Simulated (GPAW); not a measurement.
# InSb3: what the settings do to the optical spectrum

Settings are changed, step by step, from a base run on InSb3.

Main program and level: GPAW 26.7.0; DFT, PBE, plane-wave PAW (GPAW data sets), scalar-relativistic, RPA, optical limit.

## 1. The structure

The structure is cubic, space group Fm-3m (No. 225). Conventional cell: a = 7.589 Å, b = 7.589 Å, c = 7.589 Å, α = 90.00°, β = 90.00°, γ = 90.00°. Sb has 8 Sb at 3.29 Å nearest. Sb has 4 In at 3.29 Å and 4 Sb at 3.29 Å nearest. In has 8 Sb at 3.29 Å nearest. Farther neighbours are not listed.

## 2. Ground state

First the ground state: is it a metal or has it a gap?

This step: DFT, PBE, plane-wave PAW (GPAW data sets), scalar-relativistic, ground state (GPAW 26.7.0).

gs.py reads:

```python
from ase import Atoms
from ase.dft.bandgap import bandgap
from gpaw import GPAW, PW, FermiDirac

atoms = Atoms(['Sb', 'Sb', 'Sb', 'In'],
              cell=[[0.000000000000, 3.794555000000, 3.794555000000],
                    [3.794555000000, 0.000000000000, 3.794555000000],
                    [3.794555000000, 3.794555000000, 0.000000000000]],
              scaled_positions=[[0.500000000000, 0.500000000000, 0.500000000000],
                                [0.750000000000, 0.750000000000, 0.750000000000],
                                [0.250000000000, 0.250000000000, 0.250000000000],
                                [0.000000000000, 0.000000000000, 0.000000000000]],
              pbc=[True, True, True])
atoms.calc = GPAW(mode=PW(400), xc='PBE', kpts={'size': (5, 5, 5), 'gamma': True},
                  occupations=FermiDirac(0.05), maxiter=150, txt='gs.txt')
print('energy (eV)', atoms.get_potential_energy())
print('Fermi level (eV)', atoms.calc.get_fermi_level())
print('valence electrons', atoms.calc.get_number_of_electrons())
print('gap (eV)', bandgap(atoms.calc, output=None)[0])
print('direct gap (eV)', bandgap(atoms.calc, direct=True, output=None)[0])
atoms.calc.write('gs.gpw')
```

The run is started by

```console
OMP_NUM_THREADS=1 python gs.py
```

Numbers of over 12 decimals in the logs are rounded to 6 here.

Output:

```text
__  _  _
 | _ |_)|_||  |
 |__||  | ||/\| - 26.7.0

Versions:
  Python: 3.12.14
  ASE:    3.29.0
  Numpy:  2.5.5
  Scipy:  1.18.1
  Libxc:  7.0.0

Input parameters:
  mode=PW(ecut=400.0),
  kpts=MonkhorstPack(size=(5, 5, 5), gamma=True),
  maxiter=150,
  occupations=Occupations(name='fermi-dirac', width=0.05, fixmagmom=False),
  xc=XC(name='PBE')

Diagonalizing LCAO Hamiltonian
Converting LCAO to pw mode

[...]
| band index |      eig [eV] | occ [0-2] |
|          0 |       -21.784 |     2.000 |
|        ... |               |           |
|         25 |         5.084 |     2.000 |
|         26 |         5.180 |     2.000 |
[...]
|         34 |        14.254 |     0.000 |
|         35 |        14.254 |     0.000 |

No gap
No difference between direct/indirect transitions

--- standard output ---
energy (eV) -14.871669
Fermi level (eV) 7.259333
valence electrons 58.0
gap (eV) 0.0
direct gap (eV) 0.0
[key lines of the parts left out:]
Converged in 9 steps
Free energy:     -14.881338
dipole moment: (-25.618721, -25.618721, -25.618721)  # |e|*Ang
```

Wall time 14 s (1 thread of Intel Xeon Platinum 8259CL at 2.50GHz (Skylake/Cascade Lake), shared host); peak memory 0.17 GiB.

Read-outs, printed or worked out from the files:

| Item | Value |
| --- | --- |
| energy | -14.87 eV |
| Fermi energy | 7.259 eV |
| electrons | 58 |

There are states at the Fermi level within the smearing, so the occupations stay smeared and the carriers get a Drude term.

## 3. Bands for the response

The response needs many more empty bands than the density does.

This step: DFT, PBE, plane-wave PAW (GPAW data sets), scalar-relativistic, bands at fixed density (GPAW 26.7.0).

nscf.py reads:

```python
from ase.dft.bandgap import bandgap
from gpaw import GPAW, FermiDirac

calc = GPAW('gs.gpw').fixed_density(kpts={'size': (8, 8, 8), 'gamma': True}, nbands=86, convergence={'bands': 80},
                                    occupations=FermiDirac(0.05), txt='nscf.txt')
print('gap (eV)', bandgap(calc, output=None)[0])
print('direct gap (eV)', bandgap(calc, direct=True, output=None)[0])
print('top band over the Fermi level (eV)', min(calc.get_eigenvalues(kpt=k)[79] for k in range(len(calc.get_ibz_k_points()))) - calc.get_fermi_level())
calc.write('full.gpw', mode='all')
```

The run is started by

```console
OMP_NUM_THREADS=1 python nscf.py
```

Output:

```text
Diagonalizing LCAO Hamiltonian
Converting LCAO to pw mode
convergence criteria:
- Maximum integral of absolute [eigenst]ate change: 4e-08 eV^2 / valence electron
maximum number of iterations: 150

SCF iterations
|iter     |      energy | eigst |  dens |
|iter:   1||             | +3.43 |       |
|iter:   2||             | +2.34 |       |
|iter:   3||             | +1.61 |       |
[...]
|iter:  24||             | -7.03 |       |
|iter:  25||             | -7.36 |       |
|iter:  26||             | -7.56c|       |
SCF steps: 26
  __  _  _
 | _ |_)|_||  |
 |__||  | ||/\| - 26.7.0

Versions:
  Python: 3.12.14
  ASE:    3.29.0
  Numpy:  2.5.5
  Scipy:  1.18.1
  Libxc:  7.0.0

Input parameters:
  mode=PW(ecut=400.0),
  convergence={'bands': 80},
  gpts=array([25, 25, 25]),
  kpts=MonkhorstPack(size=(8, 8, 8), gamma=True),
  maxiter=150,
  nbands=86,
  occupations=Occupations(name='fermi-dirac', width=0.05, fixmagmom=False),
  parallel={},
  xc=XC(name='PBE')

--- standard output ---
gap (eV) 0.0
direct gap (eV) 0.0
top band over the Fermi level (eV) 26.507519
```

Run time: 2.7 min. Hardware: 1 thread; peak memory 0.26 GiB.

## 4. Dielectric function, RPA

Local fields let the induced charge screen the field inside the cell, which as a rule lowers ε, most along directions where the density is uneven.

This step: DFT, PBE, plane-wave PAW (GPAW data sets), scalar-relativistic, RPA, optical limit (GPAW 26.7.0).

df.py reads:

```python
from gpaw.response.df import DielectricFunction

df = DielectricFunction('full.gpw', frequencies={'type': 'nonlinear', 'domega0': 0.03, 'omega2': 8},
                        ecut=30,
                        eta=0.15,
                        nbands=80,
                        rate=0.1,
                        txt='df.txt')
for direction in ['x']:
    df.get_dielectric_function(xc='RPA', direction=direction, filename=f'df_{direction}.csv')
```

The run is started by

```console
OMP_NUM_THREADS=1 python df.py
```

Output:

```text
Using integrator: PointIntegrator
NonLinearFrequencyDescriptor(from 0.000 to 58.991 eV, 486 points)
Nonperiodic BCs:  [False False False]
Using integrator: PointIntegrator
NonLinearFrequencyDescriptor(from 0.000 to 58.991 eV, 486 points)
Nonperiodic BCs:  [False False False]
Using integrator: PointIntegrator

Calculating chi0 body with:
    Ground state adapter containing:
    Number of spins: 1
    Number of kpoints: 512
    Number of irreducible kpoints: 29
    Number of completely occupied states: 26
    Number of partially occupied states: 33

[...]
Integral kind: spectral function wings

Calculating drude chi0 with:
    Number of frequency points:486
    Plasma frequency decay rate: 0.1 eV

    Ground state adapter containing:
    Number of spins: 1
    Number of kpoints: 512
    Number of irreducible kpoints: 29
    Number of completely occupied states: 26
    Number of partially occupied states: 33

Symmetries of q_c:
    Direct symmetries (Uq -> q): 48
    Indirect symmetries (TUq -> q): 0
In total 48 allowed symmetries.

29 groups of equivalent kpoints. 94.3359375% reduction.

Integral kind: intraband
Plasma frequency:
[[7.65+0.j 0.  +0.j 0.  +0.j]
 [0.  +0.j 7.65+0.j 0.  -0.j]
 [0.  +0.j 0.  -0.j 7.65+0.j]]
```

Wall time 33 s (1 thread); peak memory 0.32 GiB.

This step gave:

- centre of weight of the strongest loss peak in the window: 13.77 eV

Sum at mesh points, not converged in k. The Im ε, E ∥ x by photon energy; read off at these points:

```csv
photon energy (eV),"Im ε, E ∥ x"
1,59.5
2,22.6
3,11.4
4,3.28
5,2.76
6,2.09
7,1.31
8,0.618
9,0.662
10,0.535
11,0.412
12,0.425
13,0.320
14,0.387
15,0.308
16,0.231
17,0.227
18,0.180
19,0.287
20,0.185
21,0.0953
22,0.0917
23,0.102
24,0.0969
25,0.0856
26,0.0760
```

The Im ε, E ∥ x has a distinct peak at 1.08 eV. 

## 5. Carrier damping, 0.4 eV

The carriers' scattering rate is a typed number in the Drude term.

Changes to df.py since step 4:

```diff
@@ -6,3 +6,3 @@
                         nbands=80,
-                        rate=0.1,
+                        rate=0.4,
                         txt='df.txt')
```

The run is started by

```console
OMP_NUM_THREADS=1 python df.py
```

Output:

```text
Using integrator: PointIntegrator
NonLinearFrequencyDescriptor(from 0.000 to 58.991 eV, 486 points)
Nonperiodic BCs:  [False False False]
Using integrator: PointIntegrator
NonLinearFrequencyDescriptor(from 0.000 to 58.991 eV, 486 points)
Nonperiodic BCs:  [False False False]
Using integrator: PointIntegrator

Calculating chi0 body with:
    Ground state adapter containing:
    Number of spins: 1
    Number of kpoints: 512
    Number of irreducible kpoints: 29
    Number of completely occupied states: 26
    Number of partially occupied states: 33

[...]
Integral kind: spectral function wings

Calculating drude chi0 with:
    Number of frequency points:486
    Plasma frequency decay rate: 0.4 eV

    Ground state adapter containing:
    Number of spins: 1
    Number of kpoints: 512
    Number of irreducible kpoints: 29
    Number of completely occupied states: 26
    Number of partially occupied states: 33

Symmetries of q_c:
    Direct symmetries (Uq -> q): 48
    Indirect symmetries (TUq -> q): 0
In total 48 allowed symmetries.

29 groups of equivalent kpoints. 94.3359375% reduction.

Integral kind: intraband
Plasma frequency:
[[7.65+0.j 0.  +0.j 0.  +0.j]
 [0.  +0.j 7.65+0.j 0.  -0.j]
 [0.  +0.j 0.  -0.j 7.65+0.j]]
```

Run time: 32 s. Hardware: 1 thread; peak memory 0.32 GiB.

Read-outs, printed or worked out from the files:

* centre of weight of the strongest loss peak in the window: 13.81 eV

The runs together. The Im ε by photon energy; read off at these points:

```csv
photon energy (eV),base run,"carrier damping, 0.4 eV"
0.50,156,-
1.00,59.5,-
1.08,63.2,-
1.50,28.7,37.4
2.00,22.6,26.6
2.50,13.6,15.7
3.00,11.4,12.6
3.50,4.58,5.37
4.00,3.28,3.82
4.50,3.09,3.46
5.00,2.76,3.04
5.50,3.35,3.56
6.00,2.09,2.25
6.50,1.24,1.37
7.00,1.31,1.41
7.50,0.865,0.947
8.00,0.618,0.686
8.50,0.717,0.774
9.00,0.662,0.710
9.50,0.614,0.655
10.00,0.535,0.570
10.50,0.453,0.483
11.00,0.412,0.439
11.50,0.487,0.510
12.00,0.425,0.445
12.50,0.434,0.452
13.00,0.320,0.336
13.50,0.377,0.391
14.00,0.387,0.400
14.50,0.374,0.385
15.00,0.308,0.318
15.50,0.236,0.245
16.00,0.231,0.240
16.50,0.210,0.218
17.00,0.227,0.234
17.50,0.191,0.198
18.00,0.180,0.186
18.50,0.239,0.245
19.00,0.287,0.292
19.50,0.253,0.258
20.00,0.185,0.190
20.50,0.115,0.119
21.00,0.0953,0.0991
21.50,0.102,0.106
22.00,0.0917,0.0950
22.50,0.103,0.106
23.00,0.102,0.105
23.50,0.0961,0.0988
24.00,0.0969,0.0995
24.50,0.0930,0.0954
25.00,0.0856,0.0878
25.50,0.0738,0.0759
26.00,0.0760,0.0780
```

The centre of weight of the strongest loss peak stays at 13.8 eV, at about the same cost with the bands' step included (this step alone took 32 s, against 33 s).

The Im ε (base run) has a distinct peak at 1.08 eV. 

## 6. Tetrahedron sum

Another way to do the sum over the zone.

Changes to df.py since step 5:

```diff
@@ -6,3 +6,4 @@
                         nbands=80,
-                        rate=0.4,
+                        integrationmode='tetrahedron integration',
+                        rate=0.1,
                         txt='df.txt')
```

The run is started by

```console
OMP_NUM_THREADS=1 python df.py
```

Output:

```text
Using integrator: TetrahedronIntegrator
NonLinearFrequencyDescriptor(from 0.000 to 58.991 eV, 486 points)
Nonperiodic BCs:  [False False False]
Using integrator: TetrahedronIntegrator
NonLinearFrequencyDescriptor(from 0.000 to 58.991 eV, 486 points)
Nonperiodic BCs:  [False False False]
Using integrator: TetrahedronIntegrator

Calculating chi0 body with:
    Ground state adapter containing:
    Number of spins: 1
    Number of kpoints: 512
    Number of irreducible kpoints: 29
    Number of completely occupied states: 26
    Number of partially occupied states: 33

[...]
In total 48 allowed symmetries.

29 groups of equivalent kpoints. 94.3359375% reduction.

Calculating drude chi0 with:
    Number of frequency points:486
    Plasma frequency decay rate: 0.1 eV

    Ground state adapter containing:
    Number of spins: 1
    Number of kpoints: 512
    Number of irreducible kpoints: 29
    Number of completely occupied states: 26
    Number of partially occupied states: 33

Symmetries of q_c:
    Direct symmetries (Uq -> q): 48
    Indirect symmetries (TUq -> q): 0
In total 48 allowed symmetries.

29 groups of equivalent kpoints. 94.3359375% reduction.

Plasma frequency:
[[7.68+0.j 0.  -0.j 0.  +0.j]
 [0.  +0.j 7.68-0.j 0.  +0.j]
 [0.  -0.j 0.  +0.j 7.68+0.j]]
```

It took 44 s on 1 thread; peak memory 0.33 GiB.

This step gave:

```
centre of weight of the strongest loss peak in the window : 15.98 eV
```

The tetrahedron sum gives smoother curves; where it departs from the point sum, at least one of the two isn't converged on this mesh.

The runs together. Im ε against photon energy; read off at these points:

```csv
photon energy (eV),base run,tetrahedron sum
1,59.5,121
2,22.6,29.9
3,11.4,11.8
4,3.28,4.40
5,2.76,3.06
6,2.09,2.22
7,1.31,1.18
8,0.618,0.846
9,0.662,0.680
10,0.535,0.515
11,0.412,0.476
12,0.425,0.472
13,0.320,0.373
14,0.387,0.389
15,0.308,0.300
16,0.231,0.243
17,0.227,0.199
18,0.180,0.201
19,0.287,0.289
20,0.185,0.178
21,0.0953,0.103
22,0.0917,0.104
23,0.102,0.104
24,0.0969,0.0961
25,0.0856,0.0809
26,0.0760,0.0796
```

The centre of weight of the strongest loss peak goes from 13.8 to 16.0 eV, at about the same cost with the bands' step included (this step alone took 44 s, against 33 s).

(Continued in part 2 of 2.)

[Machine, clock and banner lines and Python warnings are left out of the logs.]

[Logs are printed without paths, hosts, clocks, repeated set-up lines and the standing remarks that a program may print on its own settings, such as how far it seeks lower states.]

[Hosts, paths, dates, database ids (printed as entryN), source tags and the programs' standing remarks are cut or masked in the printed files.]
